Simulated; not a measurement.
# The substitutional impurity B_C in SiC (P6_3mc) at charge −1, part 2 of 2

How does the lattice of SiC (P6_3mc) respond to B_C at charge −1, and which states lie at the filling edge? The model is a cell of 108 host atoms with 1 C taken out and 1 B put in.

Plane-wave PAW DFT, r2SCAN and HSE06; relaxation and single points of a defect supercell at fixed charge in a uniform background.

So far: Starting point; Geometry, r2SCAN.

In doubt: a hybrid run on one k-point, which bears on gaps, levels and energies.

**3. Relaxing the atoms, HSE06**

Level of this step: plane-wave PAW DFT, HSE06; relaxation of all atoms of a supercell at fixed charge in a uniform background; PAW set soft_1.

A change of functional changes the forces, most of all where a carrier localises, so the structure is relaxed again under HSE06.

qm1.hrelax/input.yaml reads:

```yaml
crystal:
  checkpoint: "../qm1.relax.run"
  host: checkpoint
total_charge: -1
basis:
  ecutwfc: 420
  xc_grid: 2
hamiltonian:
  xc: hse06
  pseudopotentials: { kind: paw, paw: { folder: soft_1 } }
kpoints:
  mp_grid: { grid: [1, 1, 1], shift: [0.25, 0.25, 0.25] }
scf:
  occupations: { method: fixed }
  max_iter: 80
output:
  forces: true
  charged_corrections:
    epsilon: [7.09, 7.09, 7.35]
    static_epsilon: [10.43, 10.43, 10.95]
    defect_position: [0.555556, 0.444444, 0.541529]
relax:
  f_tol: 0.03
  max_steps: 40
  escape_saddle: false
checkpoint:
  write: "../qm1.hrelax.run"
  compress: false
  write_wavefunctions: true
  write_every: 100000
```

Command:

```bash
$ dft run input.yaml --threads 8 --pin off --max-ram 18841MiB --backend cpu --events-out ev --progress --plain --runs-dir out
```

Numbers of over 12 decimals in the logs are rounded to 6 here.

What it wrote:

```text
[...]
Warning: kpoints.mp_grid.shift: disabling space-group detection — at a shift other than 0 and half a step a hybrid functional's run that is held to the crystal's symmetry can end above its lowest state, and by default nothing tells of it, so the full k-mesh [...]
crystal.checkpoint: the structure is that of <dir>, a `relax` run, at its step 6: its result, under r2scan at a charge of -1 e; 108 atoms read, 0 with a starting moment; this deck's functional is hse06; no density is read with it (checkpoint.read); [...]
exact exchange: scf.exx.singularity resolves to wigner_seitz, which cuts the screened interaction at the faces of the exchange supercell's Wigner-Seitz cell, so that each pair interacts once, at the shortest of its separations (the periodic images that this [...]
[...]
davidson cushion auto → on  (no smearing: the cushion is to keep the highest requested band from converging to the state above it; pin scf.eigensolver.cushion to override)
Crystal: 108 atoms, lattice volume = 1116.095 Å³
Basis set: ecut = 420 eV, 21747 PW (Γ), exchange–correlation on 128×128×216 points (8 copies of the dense FFT grid, shifted against one another)
Bands: 324, of which v1, the nominal top of the filled ones, is band 216 counted from 1 (215 counted from 0)
Symmetry: 1 space group operations
k-points: 1
[...]
SCF iter   1: F=—  HF=-47883.133934 eV  |F-HF|=—  |Δ(HF+E_count)|=         —  Δρ=1.36e-1  dr2=2.58e2  ethr=1.00e-1  ⟨swp⟩=6.0  Hψ=1285  notcnv=0
[...]
SCF iter  14: F=-47803.901746 eV  HF=-47803.901746 eV  |F-HF|=4.27e-8  |Δ(HF+E_count)|=   9.17e-8  Δρ=1.78e-6  dr2=7.17e-8  ethr=2.27e-10  ⟨swp⟩=6.0  Hψ=899  notcnv=0
SCF 1 converged in 14 iterations: F = -47803.901746 eV  dr2 = 7.17e-8
[...]
Exchange kernel: α = 0.2500, screened, ω = 0.2079 Å⁻¹, Wigner–Seitz truncation, v(0) = 889.3180 eV·Å³, q-mesh 1×1×1, nearest image of the exchange supercell L = 9.24 Å, pair-density grid 40×40×72, without the augmentation charges, whose exchange is taken in [...]
Frozen-core exchange: fock
[...]
SCF iter   8: F=-47838.676660 eV  HF=-47838.676679 eV  |F-HF|=1.83e-5  |Δ(HF+E_count)|=   6.12e-6  Δρ=1.44e-5  dr2=3.87e-5  ethr=8.01e-9  ⟨swp⟩=5.0  Hψ=927  notcnv=0
SCF 2 stopped early in 8 iterations: F = -47838.676660 eV  dr2 = 3.87e-5
  Residual-converged pass: ⟨swp⟩=4.0  Hψ=859  notcnv=0  max |occ|·‖R‖ = 4.5e-6 eV (tolerance 6.7e-6 eV)  dr2=3.88e-5  dr2_onsite=4.66e-8  max |Δocc| = 0.0e0
hybrid outer 1: dexx = +1.413e-1 eV, tail = 8.36e-5 eV
SCF iter   1: F=—  HF=-47838.675896 eV  |F-HF|=—  |Δ(HF+E_count)|=         —  Δρ=1.83e-5  dr2=1.30e-5  ethr=9.68e-8  ⟨swp⟩=6.0  Hψ=789  notcnv=0
[...]
SCF iter   5: F=-47838.675895 eV  HF=-47838.675895 eV  |F-HF|=2.62e-10  |Δ(HF+E_count)|=   4.94e-8  Δρ=5.83e-7  dr2=2.44e-9  ethr=6.67e-12  ⟨swp⟩=5.0  Hψ=1100  notcnv=0
SCF 3 converged in 5 iterations: F = -47838.675895 eV  dr2 = 2.44e-9
[...]
hybrid outer 2: dexx = +8.793e-7 eV, tail = 7.34e-9 eV, Δε = 8.55e-4 eV (about 1.01e-5 eV left of the loop's levels), ΔF = 3.84e-3 eV/Å (tail 1.82e-4)
relax step   1: F+E_penalty+E_count = -47838.67589462 eV  Δ(F+E_penalty+E_count) = +0.000e0 eV  max|allowed force component| = 5.756e-2 eV/Å  Δτ_max = 0.0000 Å  (27 SCF iters, accepted)
[...]
SCF iter   9: F=-47838.676264 eV  HF=-47838.676265 eV  |F-HF|=4.49e-8  |Δ(HF+E_count)|=   3.25e-7  Δρ=2.61e-6  dr2=9.14e-8  ethr=2.21e-10  ⟨swp⟩=3.0  Hψ=807  notcnv=0
SCF 4 converged in 9 iterations: F = -47838.676264 eV  dr2 = 9.14e-8
[...]
hybrid outer 1: dexx = +3.737e-4 eV, tail = 2.42e-7 eV
SCF iter   1: F=—  HF=-47838.676263 eV  |F-HF|=—  |Δ(HF+E_count)|=         —  Δρ=3.24e-6  dr2=1.21e-7  ethr=2.80e-10  ⟨swp⟩=10.0  Hψ=840  notcnv=0
SCF iter   2: F=-47838.676263 eV  HF=-47838.676263 eV  |F-HF|=2.60e-9  |Δ(HF+E_count)|=   2.80e-8  Δρ=1.15e-6  dr2=7.14e-9  ethr=2.75e-11  ⟨swp⟩=5.0  Hψ=847  notcnv=0
SCF 5 converged in 2 iterations: F = -47838.676263 eV  dr2 = 7.14e-9
[...]
relax step   2: F+E_penalty+E_count = -47838.67626270 eV  Δ(F+E_penalty+E_count) = -3.681e-4 eV  max|allowed force component| = 2.502e-2 eV/Å  Δτ_max = 0.0017 Å  (11 SCF iters, accepted)
hybrid SCF converged: 2 outer / 11 inner (+0 warm-up), last move |dexx| = 3.36e-9 eV, tail = 1.55e-8 eV
Stability not checked: this state was not tested for a lower state beside it, because the functional holds exact exchange (a hybrid, or Hartree-Fock), whose exchange loop this test does not read (fock_operator; see scf.lower_state_search)
Free energy (F): -47838.676263 eV
[...]
Internal energy: -47838.676263 eV  (E = F + TS)
E sigma→0 (E₀):  -47838.676263 eV
Fermi energy:    9.013524 eV
[...]
--- Forces (eV/Å), atoms counted from 1 ---
  atom   1  Si    -0.00033755     0.00052473     0.00256249
  atom   2  Si    -0.00105616    -0.00018910    -0.00104903
  [... 8 atoms left out ...]
  atom  11  C      0.00166670     0.00356648    -0.00271218
  [... 35 atoms left out ...]
  atom  47  C      0.00004993     0.00348635    -0.00421221
  [... 3 atoms left out ...]
  atom  51  Si    -0.00248203     0.00265767     0.02502281
  [... 1 atom left out ...]
  atom  53  Si    -0.02004477    -0.00822949    -0.00616152
  [... 5 atoms left out ...]
  atom  59  B      0.00321934    -0.00182289    -0.00529785
  [... 11 atoms left out ...]
  atom  71  C      0.00469532    -0.00357957    -0.00441414
  [... 17 atoms left out ...]
  atom  89  Si     0.01420060    -0.00853272    -0.00708263
  [... 5 atoms left out ...]
  atom  95  C     -0.00349879    -0.00001703    -0.00297440
  [... 5 atoms left out ...]
  atom 101  Si    -0.00223928     0.02091374    -0.00672643
  [... 5 atoms left out ...]
  atom 107  C     -0.00308033    -0.00300594    -0.00160533
  [... 1 atom left out ...]
  max |Σ_I F_I| component: 2.98e-5 eV/Å
[...]
--- Band table (eV) ---
[...]
guard bands above this table: 30 of the run's 324 bands. The solve was not asked for them (output.publish_guard_bands: true or output.eigenvalues: true publishes all)
--- Relaxed structure (2 steps of the walk, 2 accepted, 0 SCFs on fresh bases) ---
  F+E_penalty+E_count = -47838.67626270 eV   max|allowed force component| = 2.502e-2 eV/Å
  atoms:
    - { symbol: Si, position: [0.111837, 0.221755, 0.832559] }
    - { symbol: Si, position: [0.221613, 0.111567, 0.332835] }
    [... 8 atoms left out ...]
    - { symbol: C, position: [0.219951, 0.109378, 0.541348] }
    [... 35 atoms left out ...]
    - { symbol: C, position: [0.555694, 0.109093, 0.541344] }
    [... 3 atoms left out ...]
    - { symbol: Si, position: [0.555617, 0.444220, 0.667873] }
    [... 1 atom left out ...]
    - { symbol: Si, position: [0.331300, 0.332856, 0.499317] }
    [... 5 atoms left out ...]
    - { symbol: B, position: [0.555572, 0.444466, 0.541599] }
    [... 11 atoms left out ...]
    - { symbol: C, position: [0.555772, 0.780225, 0.541403] }
    [... 17 atoms left out ...]
    - { symbol: Si, position: [0.667456, 0.332511, 0.499273] }
    [... 5 atoms left out ...]
    - { symbol: C, position: [0.890894, 0.444298, 0.541348] }
    [... 5 atoms left out ...]
    - { symbol: Si, position: [0.667135, 0.668700, 0.499300] }
    [... 5 atoms left out ...]
    - { symbol: C, position: [0.890625, 0.780062, 0.541343] }
    [... 1 atom left out ...]
```

Wall time 7.1 min (8 threads of Arm Neoverse V1, shared host); peak memory 3.5 GiB.

No atom moved by 0.005 Å in the relaxation.

The largest force component ends at 0.0250 eV/Å, within the tolerance of 0.03 eV/Å. The energy fell by 0.00 eV.

Neighbours of B59 at the end:

| atom | distance (Å) |
| --- | --- |
| Si89 | 1.901 |
| Si101 | 1.904 |
| Si53 | 1.904 |
| Si51 | 1.908 |
| C107 | 3.097 |
| C11 | 3.097 |
| C95 | 3.098 |
| C47 | 3.098 |
| C71 | 3.100 |
| C23 | 3.100 |
| C57 | 3.109 |
| C93 | 3.113 |
| C92 | 3.113 |
| C45 | 3.114 |
| C104 | 3.121 |
| C56 | 3.121 |

**4. Levels and charges at this geometry**

This run also reports how far each state near the gap is spread.

qm1.hybq/input.yaml reads:

```yaml
crystal:
  checkpoint: "../qm1.hrelax.run"
  host: checkpoint
total_charge: -1
basis:
  ecutwfc: 420
  xc_grid: 2
hamiltonian:
  xc: hse06
  pseudopotentials: { kind: paw, paw: { folder: soft_1 } }
kpoints:
  mp_grid: { grid: [1, 1, 1], shift: [0.25, 0.25, 0.25] }
scf:
  occupations: { method: fixed }
  max_iter: 80
output:
  forces: true
  charged_corrections:
    epsilon: [7.09, 7.09, 7.35]
    static_epsilon: [10.43, 10.43, 10.95]
    defect_position: [0.555556, 0.444444, 0.541529]
  eigenvalues: true
  eigenstates: { localisation: true }
  populations: true
checkpoint:
  read: "../qm1.hrelax.run"
  write: "../qm1.hybq.run"
  compress: false
  write_wavefunctions: false
  write_every: 100000
```

What it wrote:

```text
[...]
Crystal: 108 atoms, lattice volume = 1116.095 Å³
Basis set: ecut = 420 eV, 21747 PW (Γ), exchange–correlation on 128×128×216 points (8 copies of the dense FFT grid, shifted against one another)
Bands: 324, of which v1, the nominal top of the filled ones, is band 216 counted from 1 (215 counted from 0)
Symmetry: 1 space group operations
k-points: 1
[...]
Stability of the state it starts from, as read at its close in the unpolarized treatment: not read, because the functional holds exact exchange (a hybrid, or Hartree-Fock), whose exchange loop this test does not read (fock_operator)
[...]
Frozen-core exchange: fock
[...]
SCF iter   2: F=-47838.676263 eV  HF=-47838.676263 eV  |F-HF|=1.67e-9  |Δ(HF+E_count)|=   1.78e-9  Δρ=5.89e-7  dr2=2.76e-9  ethr=2.01e-12 (applied; sched 1.80e-12)  ⟨swp⟩=3.0  Hψ=816  notcnv=0
SCF 1 converged in 2 iterations: F = -47838.676263 eV  dr2 = 2.76e-9
[...]
atom  95  C     -0.00351043    -0.00001511    -0.00294567
  [... 5 atoms left out ...]
  atom 101  Si    -0.00223586     0.02089780    -0.00672620
[...]
atom 107  C     -0.00308095    -0.00302717    -0.00157782
  [... 1 atom left out ...]
  max |Σ_I F_I| component: 2.58e-5 eV/Å
[...]
F Makov-Payne    = n/a  (the rows are of the electrons' constant alone; dft place-levels tells what screens the charge)
[...]
--- Band table (eV) ---
[...]
--- Löwdin populations: 108 sites ---
  site symbol       q [e]
     0     Si      2.9655
     1     Si      2.9627
[...]
10      C      4.9561
[...]
46      C      4.9558
[...]
50     Si      3.0657
  [... 1 atom left out ...]
    52     Si      3.0608
[...]
58      B      4.1047
[...]
70      C      4.9554
  [... 17 atoms left out ...]
    88     Si      3.0625
  [... 5 atoms left out ...]
    94      C      4.9559
  [... 5 atoms left out ...]
   100     Si      3.0608
  [... 5 atoms left out ...]
   106      C      4.9561
  [... 1 atom left out ...]
  spilling = 0.009964 (of n_electrons = 432.000000)
[key lines of the parts left out:]
Free energy (F): -47838.676263 eV
Fermi energy:    9.013519 eV
```

The job ended after 2.5 min (8 threads; peak memory 3.8 GiB).

Reading the cycles: dr2 is the Hartree energy of the density residual (eV), the measure of convergence; HF is the Harris–Foulkes estimate of the energy, which meets the free energy F at convergence.

From eigenstates.tsv, first k-point; energies on the run's zero. The participation number counts the atoms that a state is spread over, of 108; bands count from 0.

| spin | band | energy (eV) | occupation | participation | largest share on | share |
| --- | --- | --- | --- | --- | --- | --- |
| both | 210 | 8.233 | 2.00 | 73.8 | C71 | 0.03 |
| both | 211 | 8.331 | 2.00 | 71.5 | C81 | 0.03 |
| both | 212 | 8.452 | 2.00 | 71.8 | C35 | 0.03 |
| both | 213 | 8.703 | 2.00 | 17.4 | B59 | 0.19 |
| both | 214 | 8.940 | 2.00 | 15.4 | B59 | 0.20 |
| both | 215 | 9.014 | 2.00 | 13.4 | B59 | 0.21 |
| both | 216 | 12.264 | 0.00 | 80.4 | Si4 | 0.02 |
| both | 217 | 12.290 | 0.00 | 84.4 | Si76 | 0.02 |
| both | 218 | 12.602 | 0.00 | 85.8 | Si75 | 0.02 |
| both | 219 | 12.635 | 0.00 | 78.4 | Si27 | 0.03 |
| both | 220 | 12.847 | 0.00 | 100.6 | Si76 | 0.01 |

Under HSE06 at one point at (¼, ¼, ¼), the highest filled state is spread over 13 of 108 atoms, and the lowest empty one, 3.25 eV above it, is spread over 80 of 108 atoms.

Valence electrons by atom (Löwdin), nearest atoms first, with the excess over far atoms of the same element, which can also hold differences between inequivalent host sites (the log counts sites from 0):

```csv
atom,distance from the centre (Å),electrons,excess
B59,0.00,4.105,-
Si89,1.90,3.062,0.089
Si53,1.90,3.061,0.087
Si101,1.90,3.061,0.087
Si51,1.91,3.066,0.092
C11,3.10,4.956,-0.003
C107,3.10,4.956,-0.003
C95,3.10,4.956,-0.003
```

**5. Results**

```yaml
charge: −1
total_moment: none, the run has no spin polarisation
energy_gained_in_the_first_finished_relaxation_of_this_state_as_set_up: 3.36 eV, from the randomly displaced start
largest_displacement_from_the_ideal_sites_hse06: 0.04 Å, counted against the far atoms
neighbours_of_b59_hse06: Si 1.90, Si 1.90, Si 1.90, Si 1.91, C 3.10, C 3.10, C 3.10, C 3.10, C 3.10, C 3.10, C 3.11, C 3.11, C 3.11, C 3.11 Å
move_of_b59_off_its_site: 0.00 Å
highest_filled_state_at_the_first_k_point: spread over 13 of 108 atoms
lowest_empty_state_at_the_first_k_point: 3.25 eV above it, spread over 80 of 108 atoms
```

What this shows: At charge −1 the cell relaxes by 3.36 eV from its start (a figure that depends in part on that start) in its first finished relaxation; after the last one (HSE06) atoms stand up to 0.04 Å from the ideal sites; at the first k-point the highest filled state is spread over 13 of 108 atoms and the lowest empty one lies 3.25 eV above it. The energy fell by 3.360 eV from the randomly displaced start; against the sites as typed, C45 ends farthest off, by 0.03 Å. What this leaves open: one k-point off the zone centre stands for the whole zone.

[Logs are printed without paths, hosts, clocks, repeated set-up lines and the standing remarks that a program may print on its own settings, such as how far it seeks lower states.]

[Hosts, paths, dates, database ids (printed as entryN), source tags and the programs' standing remarks are cut or masked in the printed files.]

[A defect's name tells the site on which it was built; relaxed atoms can leave that site.]

[For some hosts the program warned that the k-mesh of the response run may be too coarse for force constants and the static dielectric constant; such warnings are not shown here.]
